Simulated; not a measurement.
## BP (F-43m):Se_P, thermodynamic levels from a 54-atom cell

Charge states of Se_P in BP (F-43m), set against the band edges. Model: a cell of 54 host atoms with 1 P taken out and 1 Se put in.

Method: place-levels on r2SCAN runs: charge-transition levels and formation energies with image-charge correction and potential alignment at the atomic sites; PAW set soft_1.

## 1. Starting point

The cell holds 54 atoms: 27 B, 26 P and 1 Se. Its edges and angles: a = 9.623 Å, b = 9.623 Å, c = 9.623 Å, α = 60.0°, β = 60.0°, γ = 60.0°. It derives from BP (space group F-43m). Nearest the centre at fractional (0.250, 0.583, 0.583): Se10 at 0.00 Å, B35 at 1.96 Å, B29 at 1.96 Å, B17 at 1.96 Å, B33 at 1.96 Å, P28 at 3.21 Å, P14 at 3.21 Å, P6 at 3.21 Å.

As a file:

```xyz
54
Lattice="0.0000 6.8046 6.8046 6.8046 0.0000 6.8046 6.8046 6.8046 0.0000" Properties=species:S:1:pos:R:3 pbc="T T T"
B     0.0000    0.0000    0.0000
P     3.4023    3.4023    3.4023
B     2.2682    2.2682    0.0000
P     5.6705    5.6705    3.4023
B     4.5364    4.5364    0.0000
P     7.9386    7.9386    3.4023
B     2.2682    0.0000    2.2682
P     5.6705    3.4023    5.6705
B     4.5364    2.2682    2.2682
Se    7.9386    5.6705    5.6705
B     6.8046    4.5364    2.2682
P    10.2068    7.9386    5.6705
B     4.5364    0.0000    4.5364
P     7.9386    3.4023    7.9386
B     6.8046    2.2682    4.5364
P    10.2068    5.6705    7.9386
B     9.0727    4.5364    4.5364
P    12.4750    7.9386    7.9386
B     0.0000    2.2682    2.2682
P     3.4023    5.6705    5.6705
B     2.2682    4.5364    2.2682
P     5.6705    7.9386    5.6705
B     4.5364    6.8046    2.2682
P     7.9386   10.2068    5.6705
B     2.2682    2.2682    4.5364
P     5.6705    5.6705    7.9386
B     4.5364    4.5364    4.5364
P     7.9386    7.9386    7.9386
B     6.8046    6.8046    4.5364
P    10.2068   10.2068    7.9386
B     4.5364    2.2682    6.8046
P     7.9386    5.6705   10.2068
B     6.8046    4.5364    6.8046
P    10.2068    7.9386   10.2068
B     9.0727    6.8046    6.8046
P    12.4750   10.2068   10.2068
B     0.0000    4.5364    4.5364
P     3.4023    7.9386    7.9386
B     2.2682    6.8046    4.5364
P     5.6705   10.2068    7.9386
B     4.5364    9.0727    4.5364
P     7.9386   12.4750    7.9386
B     2.2682    4.5364    6.8046
P     5.6705    7.9386   10.2068
B     4.5364    6.8046    6.8046
P     7.9386   10.2068   10.2068
B     6.8046    9.0727    6.8046
P    10.2068   12.4750   10.2068
B     4.5364    4.5364    9.0727
P     7.9386    7.9386   12.4750
B     6.8046    6.8046    9.0727
P    10.2068   10.2068   12.4750
B     9.0727    9.0727    9.0727
P    12.4750   12.4750   12.4750
```

Screening for the image-charge correction: ε∞ = 9.31, ε0 = 9.42, computed on the host (DFPT, PBEsol, on the r2SCAN cell), and a cell off the functional's own equilibrium shifts the ionic part.

The cell's shortest repeat is 9.6 Å.

## 2. Charge states

A transition level is the Fermi level at which two charge states cost the same, so each charge needs its own total energy, at its own relaxed structure.

Each atom starts 0.05 Å or so off its site in a random direction: a symmetric start keeps its symmetry, and would miss off-centre moves and Jahn–Teller distortions. Forces are taken on a 2×2×2 shifted mesh. The cell holds 1 electron more than the neutral one, with a uniform background that keeps it neutral on the whole.

The sampling was tested on the host first: at the k-points planned (1x1x1 shifted 0.25 0.25 0.25) its energy lies 0.152 eV an atom from the dense-mesh value, so the final energies take a denser sampling.

One state's input; the others differ in charge, spin, start and seed, and in occupations where the table says so.

Contents of qm1.relax/input.yaml:

```yaml
crystal:
  lattice:
    - [0.0, 2.26818541, 2.26818541]
    - [2.26818541, 0.0, 2.26818541]
    - [2.26818541, 2.26818541, 0.0]
  atoms:
    - { symbol: B, position: [0.0, 0.0, 0.0] }
    - { symbol: P, position: [0.75, 0.75, 0.75] }
  supercell: [3, 3, 3]
  defects: [{ substitution: { at: 9, symbol: Se } }]
total_charge: -1
basis:
  ecutwfc: 500
  xc_grid: 2
hamiltonian:
  xc: r2scan
  pseudopotentials: { kind: paw, paw: { folder: soft_1 } }
kpoints:
  mp_grid: { grid: [2, 2, 2], shift: [0.5, 0.5, 0.5] }
scf:
  occupations: { method: fixed }
  max_iter: 60
output:
  forces: true
  charged_corrections: { epsilon: 9.31, static_epsilon: 9.42 }
relax:
  f_tol: 0.02
  max_steps: 80
  random_displacement: { amplitude: 0.05, seed: 2104 }
checkpoint:
  write: "../qm1.relax.run"
  compress: false
  write_wavefunctions: true
  write_every: 100000
```

On the command line:

```console
> dft run input.yaml --threads 4 --pin off --max-ram 7536MiB --backend cpu --events-out ev --progress --plain --runs-dir out
```

The run of this state that the levels use, under r2SCAN:

Contents of qm1.point/input.yaml:

```yaml
crystal:
  checkpoint: "../qm1.relax.run"
  host: checkpoint
total_charge: -1
basis:
  ecutwfc: 500
  xc_grid: 2
hamiltonian:
  xc: r2scan
  pseudopotentials: { kind: paw, paw: { folder: soft_1 } }
kpoints:
  mp_grid: { grid: [2, 2, 2], shift: [0.5, 0.5, 0.5] }
scf:
  occupations: { method: fixed }
  max_iter: 60
output:
  forces: true
  eigenvalues: true
  charged_corrections:
    epsilon: 9.31
    static_epsilon: 9.42
    defect_position: [0.25, 0.583333, 0.583333]
  eigenstates: { localisation: true }
  populations: true
  band_densities: [{ bands: [v1, v1] }, { bands: [c1, c1] }]
  write_density: true
  write_potential: true
  volumetric_format: npy
  elf: true
checkpoint:
  read: "../qm1.relax.run"
  write: "../qm1.point.run"
  compress: false
  write_wavefunctions: false
  write_every: 100000
```

Relaxations under r2SCAN at a 2×2×2 shifted mesh; times on 4 threads of Arm Neoverse V2, shared host:

```
charge  moment (μB)  occupations    outcome  steps  largest displacement against the far atoms (Å)     time
    −1            0        fixed  converged      5                                            0.12  2.1 min
     0            1        fixed  converged      5                                            0.11  5.2 min
    +1            0        fixed  converged      6                                            0.10  2.2 min
    −1            2        fixed  converged      5                                            0.15  5.1 min
```

Single points under r2SCAN at a 2×2×2 shifted mesh; times on 4 threads of Arm Neoverse V2, shared host:

```
charge  moment (μB)  occupations    outcome  time
    −1            0        fixed  converged  24 s
     0            1        fixed  converged  54 s
    +1            0        fixed  converged  24 s
    −1            2        fixed  converged  49 s
```

Distances (Å) from Se10 to the nearest atoms after relaxation with r2SCAN:

```
charge  moment (μB)      1.      2.      3.      4.      5.      6.
    −1            0  B 2.08  B 2.08  B 2.08  B 2.09  P 3.22  P 3.22
    −1            2  B 2.08  B 2.08  B 2.09  B 2.13  P 3.21  P 3.21
     0            1  B 2.07  B 2.07  B 2.08  B 2.08  P 3.22  P 3.22
    +1            0  B 2.07  B 2.07  B 2.07  B 2.07  P 3.23  P 3.23
```

## 3. Placing the levels, r2SCAN

A charged cell interacts with its images and the background, and its potential has another zero than the host's. place-levels removes the first by a point-charge model, screened by the static dielectric constant since the ions have relaxed around the charge, and the second by comparing potentials at atoms far from the defect.

The host is a run of the defect-free crystal in the same cutoffs, grids and k-points, so that basis and sampling errors cancel in part in the differences. The host is run in a cell of 2 atoms on a matching mesh. Its band edges are searched through the zone by a band path, so the gap is smaller than, or equal to, that on the mesh. Chemical potentials are energies per atom of P (black phosphorus) and Se (trigonal (grey) selenium), run with the same functional and cutoff.

Contents of levels.point.yaml:

```yaml
host:
  run: host.point.run
states: [qm1.point.run, q0_M1.point.run, qp1.point.run, qm1_M2.point.run]
geometry_from:
  qm1.point.run: qm1.relax.run
  q0_M1.point.run: q0_M1.relax.run
  qp1.point.run: qp1.relax.run
  qm1_M2.point.run: qm1_M2.relax.run
  host.point.run: host.relax.run
chemical_potentials:
  P:
    energy: -759.166194
    dataset: "<sha256 of the dataset>"
  Se:
    energy: -5478.140172
    dataset: "<sha256 of the dataset>"
epsilon: 9.31
static_epsilon: 9.42
vertical:
  - { from: qm1.point.run, to: qm1.point_neutral.run }
  - { from: qp1.point.run, to: qp1.point_neutral.run }
  - { from: qm1_M2.point.run, to: qm1_M2.point_neutral.run }
```

On the command line:

```console
> dft place-levels levels.point.yaml -- --threads 4 --pin off --max-ram 7536MiB
```

Numbers of over 12 decimals in the logs are rounded to 6 here.

Log:

```text
[... repeated set-up lines and file paths are left out, and long positions are rounded to six places ...]
(+1/0) 1.382 eV above the valence edge, 0.025 eV under the conduction edge
(0/-1) 1.443 eV above the valence edge (+1.754 eV without the band-filling correction), in the conduction band
formation energy of charge +1: +1.259 eV with the Fermi level at the valence edge
formation energy of charge 0: +2.641 eV with the Fermi level at the valence edge
formation energy of charge -1: +4.084 eV with the Fermi level at the valence edge
vertical -1 to 0: no energy, since no alignment is typed
  the change from vertical[0].from (qm1.point.run) to vertical[0].to (qm1.point_neutral.run): by its potential at epsilon 9.31 it stands at 0.239 0.572 0.574, with an rms radius of about 4.9 Å (2.8 2.8 2.8 Å across the planes of the cell's vectors); [...]
vertical +1 to 0: no energy, since no alignment is typed
  the change from vertical[1].from (qp1.point.run) to vertical[1].to (qp1.point_neutral.run): by its potential at epsilon 9.31 it stands at 0.242 0.576 0.576, with an rms radius of about 4.7 Å (2.7 2.7 2.7 Å across the planes of the cell's vectors); [...]
vertical -1 to 0: no energy, since no alignment is typed
  the change from vertical[2].from (qm1_M2.point.run) to vertical[2].to (qm1_M2.point_neutral.run): by its potential at epsilon 9.31 it stands at 0.264 0.599 0.599, with an rms radius of about 3.4 Å (1.9 1.9 1.9 Å across the planes of the cell's vectors); [...]
  edges by r2scan, gap 1.407 eV; the host is sampled to repeats of 19.25 Å
  the defect's cells are sampled to repeats of 19.25 Å, like sampling
  charge +1: -29477.5354 eV with its correction of +0.395 eV, at epsilon 9.42, aligned at sites: +0.1371 eV, mean over 19 atomic sites at or beyond 4.81 Å from the defect at [0.2500, 0.5833, 0.5833], with +0.000000 for the charge's moments and without [...]
  charge 0: +0.000 eV for its dipole among its images, +0.000 omitted
  charge -1: -29455.9405 eV with its correction of -0.026 eV, at epsilon 9.42, aligned at sites: +0.2835 eV, mean over 19 atomic sites at or beyond 4.81 Å from the defect at [0.2500, 0.5833, 0.5833], with -0.000000 for the charge's moments and without [...]
  charge -1: states[3] (qm1_M2.point.run) stands 0.531 eV higher, with a moment of 2.00 μB against 0.00
  of states[2] (qp1.point.run): it parts from the run at its places by a charge that spreads by about 2.7 Å along one vector (1.4 Å or more is wide), by its potential at epsilon 9.31, taken for that of held ions (one typed too small widens it), where the cell [...]
  of states[1] (q0_M1.point.run): its alignment with the host at atomic sites is doubtful: the mean over the far sites moves by -0.0575 eV from their farther parts to their nearer, more than 0.05 eV. [...]
  of states[0] (qm1.point.run): it parts from the run at its places by a charge that spreads by about 2.8 Å along one vector (1.4 Å or more is wide), by its potential at epsilon 9.31, taken for that of held ions (one typed too small widens it), where the cell [...]
  of states[3] (qm1_M2.point.run): it parts from the run at its places by a charge that spreads by about 1.9 Å along one vector (1.4 Å or more is wide), by its potential at epsilon 9.31, taken for that of held ions (one typed too small widens it), where the [...]
  of vertical[0].from (qm1.point.run): it parts from the run at its places by a charge that spreads by about 2.8 Å along one vector (1.4 Å or more is wide), by its potential at epsilon 9.31, taken for that of held ions (one typed too small widens it), where [...]
  of vertical[0].to (qm1.point_neutral.run): stability_check_not_made
  of vertical[1].from (qp1.point.run): it parts from the run at its places by a charge that spreads by about 2.7 Å along one vector (1.4 Å or more is wide), by its potential at epsilon 9.31, taken for that of held ions (one typed too small widens it), where [...]
  of vertical[1].to (qp1.point_neutral.run): stability_check_not_made
  of vertical[2].from (qm1_M2.point.run): its moments are held at its close (magnetization.spin_locking), by a field of 0.274 eV a Bohr magneton, and its energy and levels are of the state that this holds: a run that lets them go can end lower; [...]
  of vertical[2].to (qm1_M2.point_neutral.run): stability_check_not_made
```

Run time: 0.35 s. Hardware: 4 threads of Arm Neoverse V2, shared host.

Levels between the charges placed, in eV above the valence top:

```
        gap (eV)  (+1/0)  (0/−1)
r2SCAN      1.41    1.38    1.44
```

Corrections by state:

```
charge  moment (μB)  image terms and alignment (eV)  band filling (eV)  ε used  over the lowest of its charge, as the program ranks them, band filling apart (eV)
    +1          0.0                           0.395                  -    9.42                                                                              0.000
     0          1.0                           0.000                  -       -                                                                              0.000
    −1          0.0                          -0.026             -0.311    9.42                                                                              0.000
    −1          2.0                          -0.011                  -    9.42                                                                              0.531
```

The charged structures listed were also run neutral, and place-levels reads from each pair, by the potential or the spins, how wide the charge is by which they differ; that can be the carrier of either run.

```
charge  rms radius (Å)  spread where it is widest against the cell (Å)  wide from (Å)  reading
    +1             4.7                                            2.72           1.36     wide
    −1             4.9                                            2.81           1.36     wide
```

The neutral runs of these pairs need not share the spin of the lowest neutral state, and very wide values only mean spread over the cell.

From the program's caveats on the states, each cut to its opening words:

- charge +1: it parts from the run at its places by a charge that spreads by about 2.7 Å along one vector (1.4 Å or more is wide), by its potential at epsilon 9.31, taken [...]
- charge +1: its alignment with the host at atomic sites is doubtful: the mean over the far sites moves by -0.0536 eV from their farther parts to their nearer, more than [...]
- charge 0 (1 μB): its alignment with the host at atomic sites is doubtful: the mean over the far sites moves by -0.0575 eV from their farther parts to their nearer, more than [...]
- charge 0 (1 μB), −1 (2 μB): flagged: stability check not made
- charge −1: it parts from the run at its places by a charge that spreads by about 2.8 Å along one vector (1.4 Å or more is wide), by its potential at epsilon 9.31, taken [...]
- charge −1: a band-filling correction moves a carrier to the host's band edge, which changes its energy by -0.311 eV
- charge −1: its alignment with the host at atomic sites is doubtful: the mean over the far sites moves by -0.0671 eV from their farther parts to their nearer, more than [...]
- charge −1 (2 μB): it parts from the run at its places by a charge that spreads by about 1.9 Å along one vector (1.4 Å or more is wide), by its potential at epsilon 9.31, taken [...]
- charge −1 (2 μB): its moments are held at its close (magnetization.spin_locking), by a field of 0.274 eV a Bohr magneton, and its energy and levels are of the state that this [...]
- charge −1 (2 μB): filled levels lie above empty ones at the fixed electron count

The host's formation energy from the elements is -0.484 eV per atom; it sets how far the chemical potentials can move.

Limit set by the element alone; other compounds of these elements are not counted. Chemical potentials from the elements' reference states: B 0.00 eV, P -0.97 eV, Se 0.00 eV. Formation energies (B-rich), with the Fermi level at the valence top and at the conduction bottom (gap 1.41 eV):

```
charge  at valence top (eV)  at conduction bottom (eV)  correction included (eV)
    +1                 0.29                       1.70                      0.39
     0                 1.67                       1.67                      0.00
    −1                 3.12                       1.71                     -0.34
```

(Fermi level (eV), lowest formation energy (eV)): (0.00, 0.29), (0.13, 0.42), (0.26, 0.55), (0.38, 0.67), (0.51, 0.80), (0.64, 0.93), (0.77, 1.06), (0.90, 1.19), (1.02, 1.31), (1.15, 1.44), (1.28, 1.57), (1.41, 1.67)

Limit set by the element alone; other compounds of these elements are not counted. Chemical potentials from the elements' reference states: P 0.00 eV, B -0.97 eV, Se 0.00 eV. Formation energy by charge state (P-rich; gap 1.41 eV):

```
charge  at valence top (eV)  at conduction bottom (eV)  correction included (eV)
    +1                 1.26                       2.67                      0.39
     0                 2.64                       2.64                      0.00
    −1                 4.08                       2.68                     -0.34
```

(Fermi level (eV), lowest formation energy (eV)): (0.00, 1.26), (0.13, 1.39), (0.26, 1.51), (0.38, 1.64), (0.51, 1.77), (0.64, 1.90), (0.77, 2.03), (0.90, 2.15), (1.02, 2.28), (1.15, 2.41), (1.28, 2.54), (1.41, 2.64)

## 4. Results

| Quantity | Value |
| --- | --- |
| gap of the host | 1.41 eV (r2SCAN) |
| level (plus 1/0) | 1.38 eV above the valence top |
| level (0/minus 1) | 1.44 eV above the valence top, past the conduction bottom (1.75 eV above the valence top without the band-filling term) |
| lowest of the charges placed, just above the valence top (0.02 eV) | +1 |
| lowest of the charges placed, just below the conduction bottom (0.02 eV) | 0 |
| lowest formation energy at mid-gap of the charges run, B-rich | 0.99 eV |
| lowest formation energy at mid-gap of the charges run, P-rich | 1.96 eV |

Of the charges placed (−1, 0 and +1), the lowest changes at 1.38 eV (+1/0) above the valence top, in a gap of 1.41 eV. (+1/0) lies nearer to a band edge than the share of the finite-size correction in it (0.39 eV), and that correction holds for a localised charge alone. (+1/0) lies 0.03 eV from a band edge, less than the doubt on such levels. Charges above +1 were not placed, so these runs say nothing of levels that involve them. States placed: +1 at 0 μB; 0 at 1 μB; −1 at 0 μB and 2 μB. Other spin states or structures, where not listed, weren't placed. The program finds carriers beyond a band edge of the host and adds a band-filling term at charge −1 (-0.31 eV); steps to such a charge show no bound level, and a defect level inside a band would be read the same way. Se is taken at its element; compounds, which aren't counted here, bound the chemical potentials and would shift these formation energies. The program doubts the alignment of potentials for at least one state, a sign that the cell is small. What this leaves open: r2SCAN makes the gap too small and tends to spread out bound carriers.

[Logs are printed without paths, hosts, clocks, repeated set-up lines and the standing remarks that a program may print on its own settings, such as how far it seeks lower states.]

[Hosts, paths, dates, database ids (printed as entryN), source tags and the programs' standing remarks are cut or masked in the printed files.]

[Where a table of states has a column of steps, it counts the stored structures, which are thinned; the runs took as many ionic steps or more.]

[A defect's name tells the site on which it was built; relaxed atoms can leave that site.]

[For some hosts the program warned that the k-mesh of the response run may be too coarse for force constants and the static dielectric constant; such warnings are not shown here.]
